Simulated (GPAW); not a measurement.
# Cost against accuracy in the optics of AgI

Aim: to see which settings the spectrum of AgI depends on, and what each costs. The cell comes from an older database entry, whose edges can differ from later determinations, mostly by under a per cent.

Main program and level: GPAW 26.7.0; DFT, PBE, plane-wave PAW (GPAW data sets), scalar-relativistic, RPA, optical limit.

Most raw output is cut from this account.

The database entry behind the starting cell differs from later determinations by our own check (about 0.3 % short), so it need not match the best structure at ambient conditions.

## (1) Starting point

The structure is cubic, space group F-43m (No. 216). Conventional cell: a = 6.473 Å, b = 6.473 Å, c = 6.473 Å, α = 90.00°, β = 90.00°, γ = 90.00°. Nearest to I lie 4 Ag at 2.80 Å. Ag has 4 I at 2.80 Å nearest. Farther neighbours and most contacts between anions are not listed.

Structure file:

```cif
data_structure
_symmetry_space_group_name_H-M 'P 1'
_symmetry_Int_Tables_number 1
_cell_length_a 4.5771
_cell_length_b 4.5771
_cell_length_c 4.5771
_cell_angle_alpha 60.000
_cell_angle_beta 60.000
_cell_angle_gamma 60.000
_cell_volume 67.80
loop_
_atom_site_label
_atom_site_type_symbol
_atom_site_fract_x
_atom_site_fract_y
_atom_site_fract_z
_atom_site_occupancy
I1 I 0.75000 0.75000 0.75000 1
Ag2 Ag 0.00000 0.00000 0.00000 1
```

## (2) Bands for the response

At the fixed density, many empty bands are solved on the mesh of the response, since the spectrum sums over them.

This step: DFT, PBE, plane-wave PAW (GPAW data sets), scalar-relativistic, bands at fixed density (GPAW 26.7.0).

nscf.py

```python
from ase.dft.bandgap import bandgap
from gpaw import GPAW, FermiDirac

calc = GPAW('gs.gpw').fixed_density(kpts={'size': (9, 9, 9), 'gamma': True}, nbands=68, convergence={'bands': 62},
                                    occupations=FermiDirac(0.001), txt='nscf.txt')
print('gap (eV)', bandgap(calc, output=None)[0])
print('direct gap (eV)', bandgap(calc, direct=True, output=None)[0])
print('top band over the Fermi level (eV)', min(calc.get_eigenvalues(kpt=k)[61] for k in range(len(calc.get_ibz_k_points()))) - calc.get_fermi_level())
calc.write('full.gpw', mode='all')
```

Started as:

```console
$ OMP_NUM_THREADS=1 python nscf.py
```

Elapsed: 2.1 min, on 1 thread of Arm Neoverse V1, shared host; peak memory 0.23 GiB.

This step gave:

```
gap on the k-mesh      : 1.337 eV
direct gap on the mesh : 1.337 eV
```

## (3) Dielectric function, RPA

Local fields let the induced charge screen the field inside the cell, which as a rule lowers ε, most along directions where the density is uneven.

This step: DFT, PBE, plane-wave PAW (GPAW data sets), scalar-relativistic, RPA, optical limit (GPAW 26.7.0).

df.py

```python
from gpaw.response.df import DielectricFunction

df = DielectricFunction('full.gpw', frequencies={'type': 'nonlinear', 'domega0': 0.03, 'omega2': 8},
                        ecut=50,
                        eta=0.15,
                        nbands=62,
                        txt='df.txt')
for direction in ['x']:
    df.get_dielectric_function(xc='RPA', direction=direction, filename=f'df_{direction}.csv')
```

Started as:

```console
$ OMP_NUM_THREADS=1 python df.py
```

Run time: 16 s. Hardware: 1 thread; peak memory 0.32 GiB.

Read-outs, printed or worked out from the files:

```
electronic dielectric constant ε∞, mean over x, y and z (by symmetry where fewer were run) : 5.049
main peak of Im epsilon, first axis                                                        : 5.509 eV
```

The Im ε, E ∥ x has structure finer than the step of the table below, so its rows give means over 0.5 eV, whole bins alone (the curve runs from 0 to 14.0 eV). Peaks (eV: height): 3.85: 4.16, 5.51: 6.31, 6.93: 5.29.

Values under the direct gap are tails of Lorentzian lines. Table of Im ε, E ∥ x by photon energy; means over each step:

photon energy (eV), Im ε, E ∥ x and a bar:
```
      0.5       0.05 
      1.0       0.24 #
      1.5       0.63 ###
      2.0       1.30 #######
      2.5       1.44 ########
      3.0       2.21 ############
      3.5       2.93 ################
      4.0       3.74 ####################
      4.5       3.02 ################
      5.0       3.71 ####################
      5.5       5.59 ##############################
      6.0       4.55 ########################
      6.5       4.56 ########################
      7.0       4.89 ##########################
      7.5       4.06 ######################
      8.0       4.09 ######################
      8.5       3.16 #################
      9.0       2.10 ###########
      9.5       2.11 ###########
     10.0       1.87 ##########
     10.5       1.80 #########
     11.0       1.48 ########
     11.5       1.16 ######
     12.0       1.03 #####
     12.5       0.86 ####
     13.0       0.78 ####
     13.5       0.76 ####
```

## (4) Scissors of 0.4 eV

A scissors shift moves all empty bands up rigidly, as a cheap stand-in for the quasiparticle correction.

Edit df.py of step 3 so:

```diff
@@ -6,2 +6,3 @@
                         nbands=62,
+                        eshift=0.4,
                         txt='df.txt')
```

Started as:

```console
$ OMP_NUM_THREADS=1 python df.py
```

Wall time 16 s (1 thread); peak memory 0.32 GiB.

Read-outs, printed or worked out from the files:

```
electronic dielectric constant ε∞, mean over x, y and z (by symmetry where fewer were run) : 4.734
main peak of Im epsilon, first axis                                                        : 5.910 eV
```

The runs together. Im ε against photon energy; read off at these points:

| photon energy (eV) | base run | scissors of 0.4 eV |
| --- | --- | --- |
| 0.000 | 0 | 0 |
| 0.250 | 0.0228 | 0.0143 |
| 0.500 | 0.0503 | 0.0301 |
| 0.750 | 0.0925 | 0.0498 |
| 1.000 | 0.190 | 0.0783 |
| 1.250 | 0.602 | 0.131 |
| 1.500 | 0.545 | 0.294 |
| 1.750 | 0.756 | 0.782 |
| 2.000 | 1.65 | 0.515 |
| 2.250 | 1.21 | 1.24 |
| 2.500 | 1.49 | 1.25 |
| 2.750 | 1.70 | 1.30 |
| 3.000 | 1.96 | 1.56 |
| 3.250 | 3.11 | 1.93 |
| 3.302 | 3.24 | 1.90 |
| 3.500 | 2.60 | 2.41 |
| 3.750 | 3.75 | 3.17 |
| 3.850 | 4.16 | 2.76 |
| 4.000 | 3.94 | 2.57 |
| 4.250 | 2.97 | 4.16 |
| 4.500 | 2.80 | 3.51 |
| 4.750 | 3.71 | 2.72 |
| 5.000 | 3.51 | 3.10 |
| 5.250 | 4.63 | 3.57 |
| 5.500 | 6.28 | 3.59 |
| 5.750 | 4.84 | 5.46 |
| 5.918 | 4.71 | 6.33 |
| 6.000 | 4.62 | 5.87 |
| 6.250 | 4.14 | 4.78 |
| 6.500 | 4.45 | 4.44 |
| 6.750 | 5.22 | 4.10 |
| 6.930 | 5.29 | 4.59 |
| 7.000 | 5.10 | 4.90 |
| 7.250 | 4.32 | 5.25 |
| 7.500 | 4.08 | 4.55 |
| 7.750 | 3.93 | 4.38 |
| 7.966 | 4.32 | 3.83 |
| 8.000 | 4.30 | 3.75 |
| 8.250 | 3.52 | 4.23 |
| 8.500 | 3.30 | 4.11 |
| 8.750 | 2.57 | 3.38 |
| 9.000 | 2.03 | 3.03 |
| 9.250 | 1.88 | 2.36 |
| 9.500 | 2.11 | 1.90 |
| 9.750 | 2.21 | 1.97 |
| 10.000 | 1.83 | 2.26 |
| 10.250 | 1.75 | 1.98 |
| 10.500 | 1.86 | 1.81 |
| 10.750 | 1.72 | 1.80 |
| 11.000 | 1.44 | 1.81 |
| 11.250 | 1.34 | 1.64 |
| 11.500 | 1.14 | 1.36 |
| 11.750 | 1.03 | 1.29 |
| 12.000 | 1.08 | 1.06 |
| 12.250 | 0.916 | 1.05 |
| 12.500 | 0.842 | 1.04 |
| 12.750 | 0.842 | 0.892 |
| 13.000 | 0.777 | 0.838 |
| 13.250 | 0.742 | 0.827 |
| 13.500 | 0.774 | 0.757 |
| 13.750 | 0.746 | 0.749 |

ε∞ goes from 5.05 to 4.73 and the main peak goes from 5.51 to 5.91 eV, at about the same cost with the bands' step included (this step alone took 16 s, against 16 s).

The most distinct maxima of the Im ε (base run) lie at 3.85, 5.51 and 6.93 eV, the highest at 5.51 eV. 

## (5) Scissors of 0.8 eV

Edit df.py of step 4 so:

```diff
@@ -6,3 +6,3 @@
                         nbands=62,
-                        eshift=0.4,
+                        eshift=0.8,
                         txt='df.txt')
```

Started as:

```console
$ OMP_NUM_THREADS=1 python df.py
```

Run time: 16 s. Hardware: 1 thread; peak memory 0.32 GiB.

Numbers from this step:

| Quantity | Value |
| --- | --- |
| electronic dielectric constant ε∞, mean over x, y and z (by symmetry where fewer were run) | 4.477 |
| main peak of Im epsilon, first axis | 6.311 eV |

The runs together. The Im ε by photon energy; read off at these points:

| photon energy (eV) | base run | scissors of 0.8 eV |
| --- | --- | --- |
| 0.000 | 0 | 0 |
| 0.250 | 0.0228 | 0.00997 |
| 0.500 | 0.0503 | 0.0206 |
| 0.750 | 0.0925 | 0.0328 |
| 1.000 | 0.190 | 0.0478 |
| 1.250 | 0.602 | 0.0686 |
| 1.500 | 0.545 | 0.103 |
| 1.750 | 0.756 | 0.178 |
| 2.000 | 1.65 | 0.483 |
| 2.250 | 1.21 | 0.635 |
| 2.500 | 1.49 | 0.637 |
| 2.750 | 1.70 | 1.71 |
| 3.000 | 1.96 | 1.16 |
| 3.250 | 3.11 | 1.39 |
| 3.302 | 3.24 | 1.51 |
| 3.500 | 2.60 | 1.59 |
| 3.750 | 3.75 | 1.89 |
| 3.850 | 4.16 | 2.16 |
| 4.000 | 3.94 | 2.92 |
| 4.250 | 2.97 | 2.77 |
| 4.500 | 2.80 | 3.28 |
| 4.654 | 3.45 | 4.17 |
| 4.750 | 3.71 | 4.05 |
| 5.000 | 3.51 | 3.15 |
| 5.250 | 4.63 | 2.78 |
| 5.500 | 6.28 | 3.68 |
| 5.750 | 4.84 | 3.57 |
| 6.000 | 4.62 | 4.24 |
| 6.250 | 4.14 | 6.14 |
| 6.334 | 4.09 | 6.30 |
| 6.500 | 4.45 | 5.04 |
| 6.750 | 5.22 | 4.70 |
| 6.930 | 5.29 | 4.37 |
| 7.000 | 5.10 | 4.22 |
| 7.250 | 4.32 | 4.28 |
| 7.500 | 4.08 | 5.21 |
| 7.750 | 3.93 | 5.27 |
| 7.966 | 4.32 | 4.32 |
| 8.000 | 4.30 | 4.31 |
| 8.250 | 3.52 | 4.25 |
| 8.500 | 3.30 | 3.80 |
| 8.750 | 2.57 | 4.34 |
| 9.000 | 2.03 | 3.72 |
| 9.250 | 1.88 | 3.38 |
| 9.500 | 2.11 | 2.72 |
| 9.750 | 2.21 | 2.16 |
| 10.000 | 1.83 | 1.89 |
| 10.250 | 1.75 | 2.07 |
| 10.500 | 1.86 | 2.30 |
| 10.750 | 1.72 | 1.86 |
| 11.000 | 1.44 | 1.78 |
| 11.250 | 1.34 | 1.88 |
| 11.500 | 1.14 | 1.77 |
| 11.750 | 1.03 | 1.52 |
| 12.000 | 1.08 | 1.36 |
| 12.250 | 0.916 | 1.21 |
| 12.500 | 0.842 | 1.04 |
| 12.750 | 0.842 | 1.09 |
| 13.000 | 0.777 | 0.960 |
| 13.250 | 0.742 | 0.869 |
| 13.500 | 0.774 | 0.852 |
| 13.750 | 0.746 | 0.802 |

ε∞ goes from 5.05 to 4.48 and the main peak goes from 5.51 to 6.31 eV, at about the same cost with the bands' step included (this step alone took 16 s, against 16 s).

## (6) Scissors of 1.2 eV

Edit df.py of step 5 so:

```diff
@@ -6,3 +6,3 @@
                         nbands=62,
-                        eshift=0.8,
+                        eshift=1.2,
                         txt='df.txt')
```

Started as:

```console
$ OMP_NUM_THREADS=1 python df.py
```

Wall time 16 s (1 thread); peak memory 0.32 GiB.

Read-outs, printed or worked out from the files:

| Item | Value |
| --- | --- |
| electronic dielectric constant ε∞, mean over x, y and z (by symmetry where fewer were run) | 4.262 |
| main peak of Im epsilon, first axis | 6.709 eV |

The runs together. Table of Im ε by photon energy; read off at these points:

| photon energy (eV) | base run | scissors of 1.2 eV |
| --- | --- | --- |
| 0.000 | 0 | 0 |
| 0.250 | 0.0228 | 0.00741 |
| 0.500 | 0.0503 | 0.0152 |
| 0.750 | 0.0925 | 0.0237 |
| 1.000 | 0.190 | 0.0335 |
| 1.250 | 0.602 | 0.0455 |
| 1.500 | 0.545 | 0.0616 |
| 1.750 | 0.756 | 0.0856 |
| 2.000 | 1.65 | 0.130 |
| 2.250 | 1.21 | 0.251 |
| 2.500 | 1.49 | 0.745 |
| 2.750 | 1.70 | 0.525 |
| 3.000 | 1.96 | 0.978 |
| 3.250 | 3.11 | 1.45 |
| 3.302 | 3.24 | 1.25 |
| 3.500 | 2.60 | 1.28 |
| 3.750 | 3.75 | 1.57 |
| 3.850 | 4.16 | 1.55 |
| 4.000 | 3.94 | 1.86 |
| 4.250 | 2.97 | 2.16 |
| 4.500 | 2.80 | 3.23 |
| 4.750 | 3.71 | 2.51 |
| 5.000 | 3.51 | 4.07 |
| 5.250 | 4.63 | 3.77 |
| 5.500 | 6.28 | 2.82 |
| 5.750 | 4.84 | 2.90 |
| 6.000 | 4.62 | 3.64 |
| 6.250 | 4.14 | 3.50 |
| 6.500 | 4.45 | 5.07 |
| 6.710 | 5.21 | 6.32 |
| 6.750 | 5.22 | 6.21 |
| 6.930 | 5.29 | 4.90 |
| 7.000 | 5.10 | 4.82 |
| 7.250 | 4.32 | 4.55 |
| 7.500 | 4.08 | 4.13 |
| 7.750 | 3.93 | 4.69 |
| 7.966 | 4.32 | 5.24 |
| 8.000 | 4.30 | 5.24 |
| 8.250 | 3.52 | 4.86 |
| 8.500 | 3.30 | 4.39 |
| 8.750 | 2.57 | 3.91 |
| 9.000 | 2.03 | 4.13 |
| 9.250 | 1.88 | 4.28 |
| 9.500 | 2.11 | 3.45 |
| 9.750 | 2.21 | 3.22 |
| 10.000 | 1.83 | 2.48 |
| 10.250 | 1.75 | 1.98 |
| 10.500 | 1.86 | 1.94 |
| 10.750 | 1.72 | 2.21 |
| 11.000 | 1.44 | 2.11 |
| 11.250 | 1.34 | 1.85 |
| 11.500 | 1.14 | 1.79 |
| 11.750 | 1.03 | 1.86 |
| 12.000 | 1.08 | 1.71 |
| 12.250 | 0.916 | 1.40 |
| 12.500 | 0.842 | 1.34 |
| 12.750 | 0.842 | 1.11 |
| 13.000 | 0.777 | 1.06 |
| 13.250 | 0.742 | 1.08 |
| 13.500 | 0.774 | 0.915 |
| 13.750 | 0.746 | 0.849 |

ε∞ goes from 5.05 to 4.26 and the main peak goes from 5.51 to 6.71 eV, at about the same cost with the bands' step included (this step alone took 16 s, against 16 s).

The most distinct maxima of the Im ε (base run) lie at 3.85, 5.51 and 6.93 eV, the highest at 5.51 eV. 

## (7) Scissors of 1.6 eV

Edit df.py of step 6 so:

```diff
@@ -6,3 +6,3 @@
                         nbands=62,
-                        eshift=1.2,
+                        eshift=1.6,
                         txt='df.txt')
```

Started as:

```console
$ OMP_NUM_THREADS=1 python df.py
```

Wall time 16 s (1 thread); peak memory 0.32 GiB.

This step gave:

```
electronic dielectric constant ε∞, mean over x, y and z (by symmetry where fewer were run) : 4.077
main peak of Im epsilon, first axis                                                        : 7.107 eV
```

The runs together. Im ε against photon energy; read off at these points:

| photon energy (eV) | base run | scissors of 1.6 eV |
| --- | --- | --- |
| 0.000 | 0 | 0 |
| 0.250 | 0.0228 | 0.00574 |
| 0.500 | 0.0503 | 0.0117 |
| 0.750 | 0.0925 | 0.0180 |
| 1.000 | 0.190 | 0.0251 |
| 1.250 | 0.602 | 0.0333 |
| 1.500 | 0.545 | 0.0432 |
| 1.750 | 0.756 | 0.0560 |
| 2.000 | 1.65 | 0.0741 |
| 2.250 | 1.21 | 0.103 |
| 2.500 | 1.49 | 0.164 |
| 2.750 | 1.70 | 0.384 |
| 3.000 | 1.96 | 0.740 |
| 3.250 | 3.11 | 0.564 |
| 3.302 | 3.24 | 0.643 |
| 3.500 | 2.60 | 1.55 |
| 3.750 | 3.75 | 1.16 |
| 3.850 | 4.16 | 1.23 |
| 4.000 | 3.94 | 1.32 |
| 4.250 | 2.97 | 1.55 |
| 4.500 | 2.80 | 1.91 |
| 4.750 | 3.71 | 2.68 |
| 5.000 | 3.51 | 2.99 |
| 5.250 | 4.63 | 2.85 |
| 5.466 | 6.22 | 4.18 |
| 5.500 | 6.28 | 4.13 |
| 5.750 | 4.84 | 3.32 |
| 6.000 | 4.62 | 2.76 |
| 6.250 | 4.14 | 3.42 |
| 6.500 | 4.45 | 3.58 |
| 6.750 | 5.22 | 3.89 |
| 6.930 | 5.29 | 5.31 |
| 7.000 | 5.10 | 5.85 |
| 7.097 | 4.55 | 6.31 |
| 7.250 | 4.32 | 5.42 |
| 7.500 | 4.08 | 4.77 |
| 7.750 | 3.93 | 4.34 |
| 7.966 | 4.32 | 4.12 |
| 8.000 | 4.30 | 4.17 |
| 8.250 | 3.52 | 5.10 |
| 8.500 | 3.30 | 5.30 |
| 8.750 | 2.57 | 4.40 |
| 9.000 | 2.03 | 4.36 |
| 9.250 | 1.88 | 3.75 |
| 9.500 | 2.11 | 4.33 |
| 9.750 | 2.21 | 3.97 |
| 10.000 | 1.83 | 3.42 |
| 10.250 | 1.75 | 2.90 |
| 10.500 | 1.86 | 2.28 |
| 10.750 | 1.72 | 1.90 |
| 11.000 | 1.44 | 2.04 |
| 11.250 | 1.34 | 2.33 |
| 11.500 | 1.14 | 1.92 |
| 11.750 | 1.03 | 1.82 |
| 12.000 | 1.08 | 1.86 |
| 12.250 | 0.916 | 1.81 |
| 12.500 | 0.842 | 1.60 |
| 12.750 | 0.842 | 1.36 |
| 13.000 | 0.777 | 1.28 |
| 13.250 | 0.742 | 1.05 |
| 13.500 | 0.774 | 1.09 |
| 13.750 | 0.746 | 1.01 |

ε∞ goes from 5.05 to 4.08 and the main peak goes from 5.51 to 7.11 eV, at about the same cost with the bands' step included (this step alone took 16 s, against 16 s).

## (8) Scissors of 2 eV

The gap is opened by hand; the transitions move up and the static response falls.

Edit df.py of step 7 so:

```diff
@@ -6,3 +6,3 @@
                         nbands=62,
-                        eshift=1.6,
+                        eshift=2.0,
                         txt='df.txt')
```

Started as:

```console
$ OMP_NUM_THREADS=1 python df.py
```

It took 16 s on 1 thread; peak memory 0.32 GiB.

Read-outs, printed or worked out from the files:

```
electronic dielectric constant ε∞, mean over x, y and z (by symmetry where fewer were run) : 3.916
main peak of Im epsilon, first axis                                                        : 7.506 eV
```

The Im ε has structure finer than the step of the table below, so its rows give means over 0.5 eV, whole bins alone (the curve runs from 0 to 14.0 eV). Peaks (eV: height): base run 3.85: 4.16, 5.51: 6.31, 6.93: 5.29; scissors of 2 eV 5.87: 4.18, 7.50: 6.31, 8.89: 5.31.

The runs together. The Im ε by photon energy; means over each step:

| photon energy (eV) | base run | scissors of 2 eV |
| --- | --- | --- |
| 0.5 | 0.0526 | 0.00932 |
| 1.0 | 0.240 | 0.0197 |
| 1.5 | 0.625 | 0.0328 |
| 2.0 | 1.30 | 0.0521 |
| 2.5 | 1.44 | 0.0895 |
| 3.0 | 2.21 | 0.268 |
| 3.5 | 2.93 | 0.648 |
| 4.0 | 3.74 | 1.32 |
| 4.5 | 3.02 | 1.46 |
| 5.0 | 3.71 | 2.22 |
| 5.5 | 5.59 | 2.95 |
| 6.0 | 4.55 | 3.76 |
| 6.5 | 4.56 | 3.05 |
| 7.0 | 4.89 | 3.74 |
| 7.5 | 4.06 | 5.62 |
| 8.0 | 4.09 | 4.59 |
| 8.5 | 3.16 | 4.59 |
| 9.0 | 2.10 | 4.93 |
| 9.5 | 2.11 | 4.10 |
| 10.0 | 1.87 | 4.15 |
| 10.5 | 1.80 | 3.22 |
| 11.0 | 1.48 | 2.15 |
| 11.5 | 1.16 | 2.15 |
| 12.0 | 1.03 | 1.92 |
| 12.5 | 0.859 | 1.84 |
| 13.0 | 0.784 | 1.51 |
| 13.5 | 0.760 | 1.19 |

ε∞ goes from 5.05 to 3.92 and the main peak goes from 5.51 to 7.51 eV, at about the same cost with the bands' step included (this step alone took 16 s, against 16 s).

## (9) Cost and result

Times include the step that made the bands; memory is that of the last step alone.

Times are for 1 thread of Arm Neoverse V1, shared host. The runs compared:

| no. | run | electronic dielectric constant ε∞, mean over x, y and z (by symmetry where fewer were run) | main peak of Im epsilon, first axis (eV) | time | memory (GiB) |
| --- | --- | --- | --- | --- | --- |
| 1 | dielectric function, RPA | 5.049 | 5.509 | 2.4 min | 0.32 |
| 2 | scissors of 0.4 eV | 4.734 | 5.910 | 2.4 min | 0.32 |
| 3 | scissors of 0.8 eV | 4.477 | 6.311 | 2.4 min | 0.32 |
| 4 | scissors of 1.2 eV | 4.262 | 6.709 | 2.4 min | 0.32 |
| 5 | scissors of 1.6 eV | 4.077 | 7.107 | 2.4 min | 0.32 |
| 6 | scissors of 2 eV | 3.916 | 7.506 | 2.4 min | 0.32 |

## (10) Results

```
electronic dielectric constant ε∞, mean over x, y and z (by symmetry where fewer were run) (RPA) : 5.05
main peak of Im epsilon, first axis                                                              : 5.51 eV
```

In words: ε∞ moves most in “scissors of 2 eV” (-22 %), “scissors of 1.6 eV” (-19 %) and “scissors of 1.2 eV” (-16 %). On the mesh the gap is 1.34 eV and the least direct gap 1.34 eV. Across the runs of step 9 the electronic dielectric constant ε∞, mean over x, y and z (by symmetry where fewer were run) runs from 3.92 (scissors of 2 eV) to 5.05 (dielectric function, RPA). Excitons and phonon-assisted transitions are missing; PBE gaps are as a rule too small, which pulls the onset down and ε∞ up. Spin-orbit coupling is left out although heavy atoms are present. The sum runs over mesh points, so small or evenly spaced maxima can still be ripples of the mesh. In this version of GPAW the matrix elements of the optical limit are incomplete, which can lower ε − 1 by up to a tenth where first-row anions or d states rule, and shift it by more in d metals.

[Machine, clock and banner lines and Python warnings are left out of the logs.]

[Logs are printed without paths, hosts, clocks, repeated set-up lines and the standing remarks that a program may print on its own settings, such as how far it seeks lower states.]

[Hosts, paths, dates, database ids (printed as entryN), source tags and the programs' standing remarks are cut or masked in the printed files.]
